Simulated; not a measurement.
# Charge state +1 of Si_O in MgO (Fm-3m)

Wanted: the geometry of Si_O at charge +1 in MgO (Fm-3m), and the states that it brings. We take a cell of 54 host atoms with 1 O taken out and 1 Si put in.

Calculated with an electronic-structure code; plane-wave PAW DFT, r2SCAN; relaxation and single points of a defect supercell at fixed charge in a uniform background.

## 1. The starting structure

The cell holds 54 atoms: 27 Mg, 26 O and 1 Si. Its edges and angles: a = 8.925 Å, b = 8.925 Å, c = 8.925 Å, α = 60.0°, β = 60.0°, γ = 60.0°. It derives from MgO (space group Fm-3m). Nearest the centre at fractional (0.500, 0.500, 0.500): Si28 at 0.00 Å, Mg51 at 2.10 Å, Mg47 at 2.10 Å, Mg35 at 2.10 Å, Mg45 at 2.10 Å, Mg29 at 2.10 Å, Mg33 at 2.10 Å, O30 at 2.98 Å. The cell carries charge +1.

Screening for the image-charge correction: ε∞ = 3.24, ε0 = 10.37, from a response run on this crystal (DFPT, PBEsol) at that run's own cell.

The cell's shortest repeat is 8.9 Å.

Spin is on, and the cell's moment is fixed at 3 μB.

## 2. Geometry, r2SCAN

Random displacements of about 0.05 Å break the site symmetry at the start, so that the relaxation can reach a distorted minimum if there is one. Forces are taken at one point at (¼, ¼, ¼). The cell holds 1 electron fewer than the neutral one, with a uniform background that keeps it neutral on the whole. The moment is locked at 3 μB to get this spin state; other moments, where tried, are runs of their own.

Contents of qp1_M3.relax/input.yaml:

```yaml
crystal:
  lattice:
    - [0.0, 6.31124291, 6.31124291]
    - [6.31124291, 0.0, 6.31124291]
    - [6.31124291, 6.31124291, 0.0]
  atoms:
    - { symbol: Mg, position: [0.0, 0.0, 0.0] }
    - { symbol: O, position: [0.16666667, 0.16666667, 0.16666667] }
    - { symbol: Mg, position: [0.0, 0.0, 0.33333333] }
    - { symbol: O, position: [0.16666667, 0.16666667, 0.5] }
    - { symbol: Mg, position: [0.0, 0.0, 0.66666667] }
    - { symbol: O, position: [0.16666667, 0.16666667, 0.83333333] }
    - { symbol: Mg, position: [0.0, 0.33333333, 0.0] }
    - { symbol: O, position: [0.16666667, 0.5, 0.16666667] }
    - { symbol: Mg, position: [0.0, 0.33333333, 0.33333333] }
    - { symbol: O, position: [0.16666667, 0.5, 0.5] }
    - { symbol: Mg, position: [0.0, 0.33333333, 0.66666667] }
    - { symbol: O, position: [0.16666667, 0.5, 0.83333333] }
    - { symbol: Mg, position: [0.0, 0.66666667, 0.0] }
    - { symbol: O, position: [0.16666667, 0.83333333, 0.16666667] }
    - { symbol: Mg, position: [0.0, 0.66666667, 0.33333333] }
    - { symbol: O, position: [0.16666667, 0.83333333, 0.5] }
    - { symbol: Mg, position: [0.0, 0.66666667, 0.66666667] }
    - { symbol: O, position: [0.16666667, 0.83333333, 0.83333333] }
    - { symbol: Mg, position: [0.33333333, 0.0, 0.0] }
    - { symbol: O, position: [0.5, 0.16666667, 0.16666667] }
    - { symbol: Mg, position: [0.33333333, 0.0, 0.33333333] }
    - { symbol: O, position: [0.5, 0.16666667, 0.5] }
    - { symbol: Mg, position: [0.33333333, 0.0, 0.66666667] }
    - { symbol: O, position: [0.5, 0.16666667, 0.83333333] }
    - { symbol: Mg, position: [0.33333333, 0.33333333, 0.0] }
    - { symbol: O, position: [0.5, 0.5, 0.16666667] }
    - { symbol: Mg, position: [0.33333333, 0.33333333, 0.33333333] }
    - { symbol: Si, position: [0.5, 0.5, 0.5] }
    - { symbol: Mg, position: [0.33333333, 0.33333333, 0.66666667] }
    - { symbol: O, position: [0.5, 0.5, 0.83333333] }
    - { symbol: Mg, position: [0.33333333, 0.66666667, 0.0] }
    - { symbol: O, position: [0.5, 0.83333333, 0.16666667] }
    - { symbol: Mg, position: [0.33333333, 0.66666667, 0.33333333] }
    - { symbol: O, position: [0.5, 0.83333333, 0.5] }
    - { symbol: Mg, position: [0.33333333, 0.66666667, 0.66666667] }
    - { symbol: O, position: [0.5, 0.83333333, 0.83333333] }
    - { symbol: Mg, position: [0.66666667, 0.0, 0.0] }
    - { symbol: O, position: [0.83333333, 0.16666667, 0.16666667] }
    - { symbol: Mg, position: [0.66666667, 0.0, 0.33333333] }
    - { symbol: O, position: [0.83333333, 0.16666667, 0.5] }
    - { symbol: Mg, position: [0.66666667, 0.0, 0.66666667] }
    - { symbol: O, position: [0.83333333, 0.16666667, 0.83333333] }
    - { symbol: Mg, position: [0.66666667, 0.33333333, 0.0] }
    - { symbol: O, position: [0.83333333, 0.5, 0.16666667] }
    - { symbol: Mg, position: [0.66666667, 0.33333333, 0.33333333] }
    - { symbol: O, position: [0.83333333, 0.5, 0.5] }
    - { symbol: Mg, position: [0.66666667, 0.33333333, 0.66666667] }
    - { symbol: O, position: [0.83333333, 0.5, 0.83333333] }
    - { symbol: Mg, position: [0.66666667, 0.66666667, 0.0] }
    - { symbol: O, position: [0.83333333, 0.83333333, 0.16666667] }
    - { symbol: Mg, position: [0.66666667, 0.66666667, 0.33333333] }
    - { symbol: O, position: [0.83333333, 0.83333333, 0.5] }
    - { symbol: Mg, position: [0.66666667, 0.66666667, 0.66666667] }
    - { symbol: O, position: [0.83333333, 0.83333333, 0.83333333] }
  host:
    repeats: [3, 3, 3]
    atoms:
      - { symbol: Mg, position: [0.0, 0.0, 0.0] }
      - { symbol: O, position: [0.5, 0.5, 0.5] }
total_charge: 1
basis:
  ecutwfc: 500
  xc_grid: 2
hamiltonian:
  xc: r2scan
  pseudopotentials: { kind: paw, paw: { folder: soft_1 } }
kpoints:
  mp_grid: { grid: [1, 1, 1], shift: [0.25, 0.25, 0.25] }
magnetization:
  spin_polarized: true
  initial_magnetization: 3
  spin_locking: { lock_magnetization: hard }
scf:
  occupations: { method: fixed }
  max_iter: 100
output:
  forces: true
  charged_corrections:
    epsilon: 3.24
    static_epsilon: 10.37
    defect_position: [0.5, 0.5, 0.5]
relax:
  f_tol: 0.02
  max_steps: 80
  random_displacement: { amplitude: 0.05, seed: 734 }
checkpoint:
  write: "../qp1_M3.relax.run"
  compress: false
  write_wavefunctions: true
  write_every: 100000
```

Command:

```bash
> dft run input.yaml --threads 4 --pin off --max-ram 15073MiB --backend cpu --events-out ev --progress --plain --runs-dir out
```

Numbers of over 12 decimals in the logs are rounded to 6 here.

The log of the run:

```text
[... repeated set-up lines and file paths are left out, and long positions are rounded to six places ...]
Warning: This run holds its total moment fixed (magnetization.spin_locking.lock_magnetization: hard) and mixes its density by anderson or broyden (scf.mixing.algorithm, typed or taken by auto). [...]
Engine: dft, aarch64-unknown-linux-gnu
Pseudopotentials: kind: paw
Pseudopotential: Mg, paw, valence charge 10, recommended cutoff 500 eV (meta_gga), soft_1/Mg.paw
Pseudopotential: O, paw, valence charge 6, recommended cutoff 500 eV (meta_gga), soft_1/O.paw
Pseudopotential: Si, paw, valence charge 4, recommended cutoff 500 eV (meta_gga), soft_1/Si.paw
Functional definition: r2SCAN
  parameter k0 = 0.174
  parameter k1 = 0.065
  parameter a1 = 4.9479
  exchange = r2scan_x(k0 = k0, k1 = k1, a1 = a1)
  correlation = r2scan_c
Crystal: 54 atoms, lattice volume = 502.776 Å³
Basis set: ecut = 500 eV, 12675 PW (Γ), exchange–correlation on 144×144×144 points (8 copies of the dense FFT grid, shifted against one another)
Bands: 270, of which v1, the nominal top of the filled ones, is band 215 counted from 1 (214 counted from 0)
Symmetry: 1 space group operations
k-points: 1
Non-local potential: Mg, projectors of the file, l = 0: 3, l = 1: 2, l = 2: 1
Non-local potential: O, projectors of the file, l = 0: 2, l = 1: 2, l = 2: 1
Non-local potential: Si, projectors of the file, l = 0: 2, l = 1: 2, l = 2: 1
PAW form: soft (Blöchl's): semilocal exchange-correlation on the pseudo side does not see the compensation charge
PAW frozen core: Mg, regenerated for the run's functional (the file was generated under x = pbe(κ = 0.804, μ = 0.219515), c = pbe(β = 0.066725))
PAW frozen core: O, regenerated for the run's functional (the file was generated under x = pbe(κ = 0.804, μ = 0.219515), c = pbe(β = 0.066725))
PAW frozen core: Si, regenerated for the run's functional (the file was generated under x = pbe(κ = 0.804, μ = 0.219515), c = pbe(β = 0.066725))
PAW one-centre angular grid: Mg, 302 points (default); XC on 224 Gauss nodes
PAW one-centre angular grid: O, 302 points (default); XC on 160 Gauss nodes
PAW one-centre angular grid: Si, 302 points (default); XC on 160 Gauss nodes
Initial density: superposition of atomic densities (chi_scale 0.1, normalization cell, long waves kept (reshape's long-wave potential 0.39 eV rms))
Starting moments: Σ|m| = 3 μB on 54 of 54 sites
Initial wavefunctions: pseudopotential atomic-orbital guess
Functional: x = r2scan, c = r2scan; τ floored in thin density (d = 2e-4 eV/Å³)
SCF iter   1: F=—  HF=-67510.103497 eV  |F-HF|=—  |Δ(HF+E_count)|=         —  Δρ=5.11e-2 (↑3.97e-2 ↓5.11e-2)  dr2=4.97e1  dr2_τ=3.67e-1  dr2_m=4.55e-1  M=3.000 μB ∫|m|=3.065 μB  β_m=1.20  ethr=3.10e-3  ⟨swp⟩=6.0  Hψ=1568  notcnv=0  defer=100
preconditioner: auto → Resta (q_TF=auto, 2.657 Å⁻¹)  ε∞=3.2  [insulator: Δε(μ)=0.084 eV  Ē_g=16.384 eV  n_scr=168 (ndim 8)  ℏωp=24.2 eV  f_vac=0.000  ε∞_Penn≈3.2]
spin=Collinear: Resta preconditioning applied to the charge; magnetization (m = ρ↑ − ρ↓) channel mixes plain (no charge-response kernel on spin).
SCF iter   2: F=—  HF=-67511.294448 eV  |F-HF|=—  |Δ(HF+E_count)|=    1.19e0  Δρ=3.26e-2 (↑3.17e-2 ↓3.26e-2)  dr2=1.15e1  dr2_τ=1.43e-1  dr2_m=7.36e-1  M=3.000 μB ∫|m|=3.583 μB  β_m=1.20  ethr=3.10e-3  ⟨swp⟩=4.0  Hψ=1017  notcnv=0  defer=105  κ⁻¹=1.0e0(r=1)
SCF iter   3: F=—  HF=-67514.518067 eV  |F-HF|=—  |Δ(HF+E_count)|=    3.22e0  Δρ=2.02e-2 (↑1.97e-2 ↓2.02e-2)  dr2=4.99e0  dr2_τ=5.36e-2  dr2_m=4.36e-2  M=3.000 μB ∫|m|=3.461 μB  β_m=1.20  ethr=2.68e-3  ⟨swp⟩=2.0  Hψ=749  notcnv=0  defer=104  κ⁻¹=9.9e-2(r=2)
SCF iter   4: F=—  HF=-67516.612929 eV  |F-HF|=—  |Δ(HF+E_count)|=    2.09e0  Δρ=1.06e-2 (↑1.06e-2 ↓1.02e-2)  dr2=1.36e0  dr2_τ=2.20e-2  dr2_m=1.46e-2  M=3.000 μB ∫|m|=3.304 μB  β_m=1.20  ethr=1.16e-3  ⟨swp⟩=3.0  Hψ=856  notcnv=0  defer=104  κ⁻¹=3.1e-2(r=3)
SCF iter   5: F=—  HF=-67517.658668 eV  |F-HF|=—  |Δ(HF+E_count)|=    1.05e0  Δρ=4.04e-3 (↑3.71e-3 ↓4.04e-3)  dr2=1.35e-1  dr2_τ=3.53e-3  dr2_m=2.82e-3  M=3.000 μB ∫|m|=3.278 μB  β_m=1.20  ethr=3.18e-4  ⟨swp⟩=2.5  Hψ=887  notcnv=0  defer=105  κ⁻¹=3.6e-3(r=4)
SCF iter   6: F=—  HF=-67517.754276 eV  |F-HF|=—  |Δ(HF+E_count)|=   9.56e-2  Δρ=2.07e-3 (↑2.03e-3 ↓2.07e-3)  dr2=3.47e-2  dr2_τ=7.20e-4  dr2_m=1.58e-4  M=3.000 μB ∫|m|=3.272 μB  β_m=1.20  ethr=3.16e-5  ⟨swp⟩=2.0  Hψ=604  notcnv=0  defer=107  κ⁻¹=6.3e-4(r=5)
SCF iter   7: F=—  HF=-67517.772878 eV  |F-HF|=—  |Δ(HF+E_count)|=   1.86e-2  Δρ=6.99e-4 (↑6.95e-4 ↓6.99e-4)  dr2=4.50e-3  dr2_τ=7.76e-5  dr2_m=1.06e-4  M=3.000 μB ∫|m|=3.264 μB  β_m=1.20  ethr=8.08e-6  ⟨swp⟩=2.0  Hψ=870  notcnv=0  defer=107  κ⁻¹=8.5e-5(r=6)
SCF iter   8: F=—  HF=-67517.777819 eV  |F-HF|=—  |Δ(HF+E_count)|=   4.94e-3  Δρ=3.17e-4 (↑2.84e-4 ↓3.17e-4)  dr2=7.54e-4  dr2_τ=2.08e-5  dr2_m=1.62e-5  M=3.000 μB ∫|m|=3.264 μB  β_m=1.20  ethr=1.05e-6  ⟨swp⟩=2.5  Hψ=809  notcnv=0  defer=107  κ⁻¹=2.2e-5(r=7)
SCF iter   9: F=—  HF=-67517.779564 eV  |F-HF|=—  |Δ(HF+E_count)|=   1.74e-3  Δρ=1.29e-4 (↑1.28e-4 ↓1.29e-4)  dr2=1.12e-4  dr2_τ=5.02e-6  dr2_m=2.05e-6  M=3.000 μB ∫|m|=3.264 μB  β_m=1.20  ethr=1.76e-7  ⟨swp⟩=2.0  Hψ=653  notcnv=0  defer=107  κ⁻¹=1.4e-6(r=8)
SCF iter  10: F=—  HF=-67517.779876 eV  |F-HF|=—  |Δ(HF+E_count)|=   3.12e-4  Δρ=5.58e-5 (↑5.32e-5 ↓5.58e-5)  dr2=2.21e-5  dr2_τ=8.60e-7  dr2_m=7.08e-7  M=3.000 μB ∫|m|=3.264 μB  β_m=1.20  ethr=2.61e-8  ⟨swp⟩=2.0  Hψ=861  notcnv=0  defer=107  κ⁻¹=3.8e-6(r=8)
SCF iter  11: F=-67517.779928 eV  HF=-67517.779923 eV  |F-HF|=4.96e-6  |Δ(HF+E_count)|=   4.73e-5  Δρ=1.62e-5 (↑1.46e-5 ↓1.62e-5)  dr2=1.84e-6  dr2_τ=6.72e-8  dr2_m=5.72e-8  M=3.000 μB ∫|m|=3.264 μB  ethr=2.33e-9  ⟨swp⟩=3.5  Hψ=1407  notcnv=0
SCF 1 converged in 11 iterations: F = -67517.779928 eV  dr2 = 1.84e-6
  greatest PAW one-centre occupation: 1.000 electrons in one spin orbital (limit 2), on the Mg atom at site 28 (counted from 0), in its partial waves of l = 0
relax step   1: F+E_penalty+E_count = -67517.77992814 eV  Δ(F+E_penalty+E_count) = +0.000e0 eV  max|allowed force component| = 7.696e0 eV/Å  Δτ_max = 0.0000 Å  (11 SCF iters, dr2 threshold 1.00e-5 eV, accepted)
[... the SCF cycles and remarks between the steps are left out from here to the last step ...]
relax step   2: F+E_penalty+E_count = -67522.50780244 eV  Δ(F+E_penalty+E_count) = -4.728e0 eV  max|allowed force component| = 2.071e0 eV/Å  Δτ_max = 0.1953 Å  (8 SCF iters, dr2 threshold 1.00e-4 eV, accepted)
relax step   3: F+E_penalty+E_count = -67523.24451142 eV  Δ(F+E_penalty+E_count) = -7.367e-1 eV  max|allowed force component| = 1.992e-1 eV/Å  Δτ_max = 0.1013 Å  (7 SCF iters, dr2 threshold 1.00e-4 eV, accepted)
relax step   4: F+E_penalty+E_count = -67523.26275265 eV  Δ(F+E_penalty+E_count) = -1.824e-2 eV  max|allowed force component| = 6.145e-2 eV/Å  Δτ_max = 0.0176 Å  (7 SCF iters, dr2 threshold 2.48e-6 eV, accepted)
SCF iter   1: F=—  HF=-67523.263754 eV  |F-HF|=—  |Δ(HF+E_count)|=         —  Δρ=2.56e-4 (↑1.87e-4 ↓2.56e-4)  dr2=4.30e-4  dr2_τ=2.14e-3  dr2_m=2.64e-5  M=3.000 μB ∫|m|=3.236 μB  β_m=1.20  ethr=1.86e-6  ⟨swp⟩=4.5  Hψ=953  notcnv=0  defer=106
SCF iter   2: F=—  HF=-67523.263729 eV  |F-HF|=—  |Δ(HF+E_count)|=   2.51e-5  Δρ=1.58e-4 (↑1.58e-4 ↓1.50e-4)  dr2=2.36e-4  dr2_τ=6.05e-6  dr2_m=4.83e-7  M=3.000 μB ∫|m|=3.236 μB  β_m=1.20  ethr=1.00e-7  ⟨swp⟩=2.0  Hψ=931  notcnv=0  defer=106  κ⁻¹=1.0e0(r=1)
SCF iter   3: F=—  HF=-67523.263775 eV  |F-HF|=—  |Δ(HF+E_count)|=   4.59e-5  Δρ=9.41e-5 (↑8.68e-5 ↓9.41e-5)  dr2=8.16e-5  dr2_τ=2.04e-6  dr2_m=2.33e-7  M=3.000 μB ∫|m|=3.236 μB  β_m=1.20  ethr=5.50e-8  ⟨swp⟩=2.0  Hψ=440  notcnv=0  defer=102  κ⁻¹=2.0e-2(r=2)
SCF iter   4: F=—  HF=-67523.264370 eV  |F-HF|=—  |Δ(HF+E_count)|=   5.95e-4  Δρ=2.06e-5 (↑1.97e-5 ↓2.06e-5)  dr2=4.38e-6  dr2_τ=6.96e-8  dr2_m=1.44e-7  M=3.000 μB ∫|m|=3.237 μB  β_m=1.20  ethr=1.90e-8  ⟨swp⟩=2.0  Hψ=867  notcnv=0  defer=102  κ⁻¹=1.3e-3(r=3)
SCF iter   5: F=—  HF=-67523.264372 eV  |F-HF|=—  |Δ(HF+E_count)|=   2.27e-6  Δρ=1.12e-5 (↑1.12e-5 ↓9.63e-6)  dr2=1.13e-6  dr2_τ=2.07e-8  dr2_m=2.22e-8  M=3.000 μB ∫|m|=3.237 μB  β_m=1.20  ethr=1.02e-9  ⟨swp⟩=2.0  Hψ=730  notcnv=0  defer=102  κ⁻¹=6.7e-4(r=4)
SCF iter   6: F=—  HF=-67523.264373 eV  |F-HF|=—  |Δ(HF+E_count)|=   7.19e-7  Δρ=6.00e-6 (↑5.48e-6 ↓6.00e-6)  dr2=3.42e-7  dr2_τ=5.20e-9  dr2_m=1.14e-9  M=3.000 μB ∫|m|=3.237 μB  β_m=1.20  ethr=2.63e-10  ⟨swp⟩=2.0  Hψ=740  notcnv=0  defer=102  κ⁻¹=3.6e-5(r=5)
SCF iter   7: F=-67523.264373 eV  HF=-67523.264373 eV  |F-HF|=3.51e-8  |Δ(HF+E_count)|=   1.13e-7  Δρ=3.04e-6 (↑3.04e-6 ↓2.59e-6)  dr2=8.52e-8  dr2_τ=1.83e-9  dr2_m=1.09e-9  M=3.000 μB ∫|m|=3.237 μB  ethr=2.33e-11  ⟨swp⟩=2.0  Hψ=1587  notcnv=0
SCF 5 converged in 7 iterations: F = -67523.264373 eV  dr2 = 8.52e-8
relax step   5: F+E_penalty+E_count = -67523.26437311 eV  Δ(F+E_penalty+E_count) = -1.620e-3 eV  max|allowed force component| = 1.572e-2 eV/Å  Δτ_max = 0.0065 Å  (7 SCF iters, accepted)
NSCF: frozen V_eff on 1 k-points
the band table was solved once a step of the walk had ended and its energy, with any forces and stress, was formed, with the checks that follow a solve (2265 applications of the Hamiltonian). They found nothing against the state; [...]
iter 1 solved again at ethr=1.98e-11 eV; its pass at ethr=3.10e-3 eV (dr2=8.51e-8 eV) is discarded
SCF iter   1: F=—  HF=-67523.264373 eV  |F-HF|=—  |Δ(HF+E_count)|=         —  Δρ=3.04e-6 (↑3.04e-6 ↓2.59e-6)  dr2=8.51e-8  dr2_τ=1.83e-9  dr2_m=1.09e-9  M=3.000 μB ∫|m|=3.237 μB  β_m=1.20  ethr=1.98e-11  ⟨swp⟩=1.0  Hψ=1502  notcnv=0
SCF iter   2: F=-67523.264373 eV  HF=-67523.264373 eV  |F-HF|=1.90e-8  |Δ(HF+E_count)|=   2.15e-8  Δρ=2.13e-6 (↑2.02e-6 ↓2.13e-6)  dr2=5.09e-8  dr2_τ=8.05e-10  dr2_m=5.23e-11  M=3.000 μB ∫|m|=3.237 μB  ethr=1.98e-11  ⟨swp⟩=3.0  Hψ=1060  notcnv=0
SCF 6 converged in 2 iterations: F = -67523.264373 eV  dr2 = 5.09e-8
NSCF: frozen V_eff on 1 k-points
the band table was solved once a step of the walk had ended and its energy, with any forces and stress, was formed, with the checks that follow a solve (1589 applications of the Hamiltonian). They found nothing against the state; [...]
SCF converged after 2 iterations
Stability not checked: this state was not tested for a lower state beside it, because the mixer in use, unlike msr1, does not test its closes by its own steps (another_mixer; see scf.mixing.algorithm and scf.lower_state_search)
Magnetization: 3.0000 μB (216.0000 up, 213.0000 down)
Absolute magnetization: 3.2195 μB (∫|ρ↑−ρ↓|, with the PAW one-centre terms)
Spin contamination: 0.0063 ħ² per cell (⟨S²⟩ above its minimum at these occupations)
Per-site moments (μB) at R_I (Å): [(2.7792206550227137e-6, 0.845319), (-0.00134665, 0.865564), (9.740568087540762e-5, 0.858669), [... 51 left out ...]
Free energy (F): -67523.264373 eV
Harris-Foulkes:  -67523.264373 eV  (|F-HF|=1.90e-8)
Internal energy: -67523.264373 eV  (E = F + TS)
E sigma→0 (E₀):  -67523.264373 eV
Fermi energy:    9.757116 (↑ 9.757116, ↓ 7.790511) eV
--- Per-component energies (eV) ---
  E_band       = -8332.829086
  E_kinetic    = 6479.427421
  E_local      = -46081.592227  (includes V_loc(G=0)·N_el)
  E_nonlocal   = 6634.612959
  E_hartree    = 15455.468017
  E_xc         = -2643.662644
  E_vxc        = -3782.574951  (∫ρ·V_xc dr)
  E_paw        = -13018.959262  (= ΣΔE_a)
  E_vpaw       = -2733.477709  (= ΣTr[D̂ρ^β])
  E_aug_tail   = 0.007075  (compensation charges beyond the density's cutoff)
  E_vtau       = 239.830635  (kinetic-family band-sum trace: ∫τ·v_τ [+ j·A + Jᵃ·Aᵃ] dr)
  E_ewald      = -34346.951193
  E_core_change = -1.614520  (= ΣΔE_core)
  E_smearing   = -0.000000  (= −TS)
  E_closure    = 0.000000  (closes the sum)
  E_deformation_potential = 18.641816  (in the stress; not in F)
  Σ components = -67523.264373   (vs F -67523.264373, Δ=0.00e0)
--- Forces (eV/Å), atoms counted from 1 ---
  atom   1  Mg     0.00029459     0.00022555    -0.00158335
  atom   2  O     -0.00210179    -0.00289461     0.00123794
  [... 9 atoms left out ...]
  atom  12  O     -0.00233917    -0.00247244     0.00078949
  [... 15 atoms left out ...]
  atom  28  Si    -0.00146860     0.00089215    -0.00043026
  atom  29  Mg    -0.00279133     0.00030371    -0.00336241
  atom  30  O      0.00887909     0.00988158     0.00146095
  [... 1 atom left out ...]
  atom  32  O     -0.00094852     0.00571111    -0.00612456
  atom  33  Mg     0.01428788    -0.00611928     0.00121956
  [... 1 atom left out ...]
  atom  35  Mg     0.00337111    -0.01569572     0.00331786
  [... 9 atoms left out ...]
  atom  45  Mg    -0.00469077     0.01328715    -0.00356089
  [... 1 atom left out ...]
  atom  47  Mg    -0.01325406     0.00257152    -0.00153753
  [... 3 atoms left out ...]
  atom  51  Mg     0.00401402    -0.00277737     0.00496725
  [... 3 atoms left out ...]
  max |Σ_I F_I| component: 3.65e-2 eV/Å
--- Charged-cell corrections in eV (Makov–Payne, q = +1.000 e, ε = 10.370) ---
  F (periodic)     = -67523.264373  (uncorrected; the corrections below are reported, never added to it)
  E_corr1          = +0.252188  (monopole, q²α_M/2εL)
  F Makov-Payne    = -67523.012185  (F + E_corr1; no measured alignment; for a localised charge, not one spread in a band: unchecked)
  no potential alignment in this run, which stands beside a crystal: run the host's input off dft write-host-input, and read the two finished runs by dft place-levels (neither reads a slab, a wire or a sheet, whose cell leaves a vacuum)
--- Band table (eV) ---
  k-point 0 ↑: bands = ["-67.1227", "-67.1221", "-67.1220", "-67.1218", [... 262 left out ...] "21.4298", "21.4300", "21.5822", "21.6665"]
  k-point 0 ↓: bands = ["-67.1104", "-67.1098", "-67.1097", "-67.1095", [... 262 left out ...] "21.4646", "21.4922", "21.6328", "21.7190"]
--- Relaxed structure (5 steps of the walk, 5 accepted, 0 SCFs on fresh bases) ---
  F+E_penalty+E_count = -67523.26437311 eV   max|allowed force component| = 1.572e-2 eV/Å
  atoms:
    - { symbol: Mg, position: [0.000153, -0.000202, -0.000705] }
    - { symbol: O, position: [0.166382, 0.166025, 0.165460] }
    [... 9 atoms left out ...]
    - { symbol: O, position: [0.163679, 0.499768, 0.835805] }
    [... 15 atoms left out ...]
    - { symbol: Si, position: [0.500114, 0.499828, 0.499316] }
    - { symbol: Mg, position: [0.314050, 0.313627, 0.685235] }
    - { symbol: O, position: [0.500180, 0.499812, 0.835378] }
    [... 1 atom left out ...]
    - { symbol: O, position: [0.500167, 0.836323, 0.162735] }
    - { symbol: Mg, position: [0.314074, 0.685664, 0.313116] }
    [... 1 atom left out ...]
    - { symbol: Mg, position: [0.314269, 0.685861, 0.685516] }
    [... 9 atoms left out ...]
    - { symbol: Mg, position: [0.686047, 0.313706, 0.313152] }
    [... 1 atom left out ...]
    - { symbol: Mg, position: [0.686270, 0.313878, 0.685439] }
    [... 3 atoms left out ...]
    - { symbol: Mg, position: [0.686334, 0.685866, 0.313364] }
    [... 3 atoms left out ...]
```

The job ended after 2.4 min (4 threads of Arm Neoverse V1, shared host; peak memory 2.4 GiB; 9.4 min of CPU time).

Step by step:

```tsv
step	energy less that of the first step (eV)	largest force component (eV/Å)
1	0.0000	7.6958
2	-4.7279	2.0710
3	-5.4646	0.1992
4	-5.4828	0.0615
5	-5.4844	0.0157
```

The atoms that moved most (Å, from the sites as typed, ahead of the random displacement, the mean shift of all atoms taken out):

```tsv
atom	dx	dy	dz	length
Mg35	0.246	0.002	0.001	0.246
Mg33	-0.002	-0.246	-0.001	0.246
Mg51	0.001	0.002	0.246	0.246
Mg29	-0.001	-0.001	-0.246	0.246
Mg47	0.002	0.246	0.001	0.246
Mg45	-0.245	-0.002	-0.001	0.245
O18	0.055	0.001	0.000	0.055
O14	-0.001	-0.054	0.000	0.054
```

The largest force component ends at 0.0157 eV/Å, within the tolerance of 0.02 eV/Å. The energy fell by 5.48 eV, counted from the randomly displaced start.

Neighbours of Si28 at the end:

```tsv
atom	distance (Å)
Mg35	2.349
Mg33	2.349
Mg51	2.349
Mg29	2.349
Mg47	2.350
Mg45	2.350
O30	3.000
O26	3.000
O10	3.001
O46	3.001
O34	3.001
O22	3.002
O12	3.003
O44	3.004
O32	3.004
O24	3.004
```

[end of part 1 of 2]

[Logs are printed without paths, hosts, clocks, repeated set-up lines and the standing remarks that a program may print on its own settings, such as how far it seeks lower states.]

[Hosts, paths, dates, database ids (printed as entryN), source tags and the programs' standing remarks are cut or masked in the printed files.]

[A defect's name tells the site on which it was built; relaxed atoms can leave that site.]

[For some hosts the program warned that the k-mesh of the response run may be too coarse for force constants and the static dielectric constant; such warnings are not shown here.]
